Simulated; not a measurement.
**A failed many-body run on KMgH3 (Pm-3m)**

What is wrong with this input for KMgH3 (Pm-3m)?

Program: an electronic-structure code. Level of theory: G0W0 on PBE, plane waves, PAW. Results are calculated unless marked as measured.

## 1. The starting structure

It takes space group Pm-3m (No. 221, cubic). Conventional cell: a = 4.025 Å, b = 4.025 Å, c = 4.025 Å, α = 90.00°, β = 90.00°, γ = 90.00°. Nearest to K lie 12 H at 2.85 Å. Nearest to Mg lie 6 H at 2.01 Å. Nearest to H lie 2 Mg at 2.01 Å and 8 H at 2.85 Å and 4 K at 2.85 Å. Farther neighbours are not listed.

The cell and positions come from the Crystallography Open Database and are kept as given unless a step says otherwise. The default PAW set here is soft_2. Its files were made with PBE.

## 2. First try

The input, input.yaml:

```yaml
crystal:
  lattice:
    - [4.025, 0.0, 0.0]
    - [0.0, 4.025, 0.0]
    - [0.0, 0.0, 4.025]
  atoms:
    - { symbol: K, position: [0.0, 0.0, 0.0] }
    - { symbol: Mg, position: [0.5, 0.5, 0.5] }
    - { symbol: H, position: [0.0, 0.5, 0.5] }
    - { symbol: H, position: [0.5, 0.0, 0.5] }
    - { symbol: H, position: [0.5, 0.5, 0.0] }
kpoints:
  mp_grid: { grid: [4, 4, 4] }
hamiltonian:
  xc: pbe
scf:
  occupations: { method: fixed }
gw:
  n_empty_bands: 68
  ecut_chi: 60
  qp_bands: [v2, c2]
  qp_kpoints: [[0.137, 0.291, 0]]
  screening: { model: contour_deformation }
```

On the command line:

```sh
$ dft run input.yaml --threads 3 --pin off --max-ram 64512MiB --backend cuda --events-out ev --progress --plain --runs-dir out --devices 1 --max-vram 24GiB  # rebuilt from the run's record
```

Numbers of over 12 decimals in the logs are rounded to 6 here.

What it wrote:

```text
Error: invalid value for `gw.qp_kpoints`: the listed point [0.137, 0.291, 0.0] is no point of the k-mesh [4, 4, 4] (kpoints.mp_grid); the nearest is [0.25, 0.25, 0.0]
```

Elapsed: 0.07 s, on 3 threads of AMD EPYC 7R13 (Zen 3), shared host; peak memory 0.11 GiB.

Q: What is the fault?

The program refused the input before any cycle.

The program's message: “Error: invalid value for `gw.qp_kpoints`: the listed point [0.137, 0.291, 0.0] is no point of the k-mesh [4, 4, 4] (kpoints.mp_grid); the nearest is [0.25, 0.25, 0.0]”

The fault: point off the mesh. Quasiparticle levels are computed on points of the mesh alone.

## 3. A better input

Now the one-shot GW correction: screening in the RPA, then the self-energy of the levels asked for.

input.yaml: that of step 2 with these lines changed.

```diff
@@ -21,3 +21,3 @@
   qp_bands: [v2, c2]
-  qp_kpoints: [[0.137, 0.291, 0]]
+  qp_kpoints: band_edges
   screening: { model: contour_deformation }
```

What it wrote:

```text
GPUs: using 1 of 1 available (devices: 1).
[...]
device memory: the entry about to start is reckoned to put 0.5 GiB on a device that reports 62.1 GiB free (of which the cap on the GPU budget leaves the run 24.0 GiB)
GPU FFT provider: cuFFT
GPU libraries: cuBLAS 13.8.2, cuFFT 12.4.0, cuSOLVER 12.3.4
Crystal: 5 atoms, lattice volume = 65.208 Å³
Basis set: ecut = 420 eV, 1309 PW (Γ)
Bands: 16, of which v1, the nominal top of the filled ones, is band 11 counted from 1 (10 counted from 0)
Symmetry: 48 space group operations
[...]
k-points: 10 of 64
[...]
GPU buffer pool allocated for 19683 grid points (all kernels)
GPU transforms: local potential and band sums: pruned to the plane-wave sphere, on 27×27×27
[...]
SCF iter   1: F=—  HF=-3510.504026 eV  |F-HF|=—  |Δ(HF+E_count)|=         —  Δρ=4.27e-4  dr2=5.60e-5  ethr=1.77e-3  ⟨swp⟩=4.0  Hψ=743  notcnv=0  defer=22
[...]
0    10      2.5985   -14.3703     2.3221   -10.9161  0.7737     1.4467     1.4664  root
     0    11      2.5985   -14.3703     2.3221   -10.9161  0.7737     1.4467     1.4664  root
     0    12      8.9036    -4.7368    -3.7529    -9.3044  0.8025     9.7285     9.7184  root
     0    13      8.9036    -4.7368    -3.7529    -9.3044  0.8025     9.7285     9.7184  root
     1    10      1.7102   -14.6002     2.5415   -10.8506  0.7650     0.4757     0.5020  root
     1    11      2.8024   -14.4818     2.2820   -11.0865  0.7752     1.6709     1.6891  root
     1    12      8.6970    -4.7009    -3.7898    -9.4499  0.8054     9.6697     9.6561  root
     1    13      8.6970    -4.7009    -3.7898    -9.4499  0.8054     9.6697     9.6561  root
[...]
9    10      0.9876   -14.8320     2.8462   -10.7100  0.7536    -0.3226    -0.2881  root
     9    11      0.9876   -14.8320     2.8462   -10.7100  0.7536    -0.3226    -0.2881  root
     9    12      5.4894    -5.6909    -3.2350    -9.7107  0.8148     6.2805     6.2743  root
     9    13      8.7928    -4.2929    -3.7022    -8.7331  0.8082     9.5389     9.5308  root
[key lines of the parts left out:]
SCF converged after 6 iterations
Free energy (F): -3510.503301 eV
Fermi energy:    3.038715 eV
```

It took 3.2 s on 1 × NVIDIA H100 80GB HBM3 (shared by 3 runs) with 3 threads; peak memory 1 GiB; 4.3 s of CPU time.

This step gave:

| Item | Value |
| --- | --- |
| bands summed | 79 |
| RPA ε∞ on this mesh (eigenvalues) | 3.269, 3.269, 3.269 |
| plane waves in the screening matrix | 81 |
| q-points in the mesh | 64 |
| G0W0 gap on the mesh | 4.334 eV |
| k of the valence top | 0, 0, -0.5 |
| k of the conduction bottom | -0.5, -0.5, -0.5 |
| starting gap on the mesh | 2.451 eV |
| Z at the valence top | 0.7763 |
| Z at the conduction bottom | 0.8148 |
| least direct G0W0 gap on the computed points | 6.562 eV |

The gap on the mesh goes from 2.45 eV to 4.33 eV, a correction of +1.88 eV. Between the two edge states, bare exchange in place of the xc potential would open the gap by 7.39 eV, and correlation takes back 5.50 eV.

## 4. Results

```
first try  : refused after 0.07 s
better run : G0W0 gap on the mesh 4.33 eV (4×4×4 mesh, 68 empty bands, screening to 60 eV)
```

The second run differs in: points asked. Bands and cutoff are finite, so the gap is not at the basis limit. The miss can reach some tenths of an eV and take either sign; the mesh is an error of its own. The 4×4×4 mesh is coarse for this cell (its supercell is 16 Å along the shortest edge). The RPA ε∞ on it, from the PBE start, is 3.27; such meshes misread the long-range screening, most where the gap is narrow. This is the ideal cubic cell; many perovskites, halides above all, are cubic only on average, and local tilts or off-centring can widen the gap.

[Paths, hosts, dates, memory and timing lines, banners, echoed tables and standing remarks are left out of the program output.]

[Logs are printed without paths, hosts, clocks, repeated set-up lines and the standing remarks that a program may print on its own settings, such as how far it seeks lower states.]

[Runs of the session that timed out or met a known fault of the program may be left out.]

[Cells called generated may have been cut or substituted from an entry of the Crystallography Open Database or the Materials Project.]

[Hosts, paths, dates, database ids (printed as entryN), source tags and the programs' standing remarks are cut or masked in the printed files.]
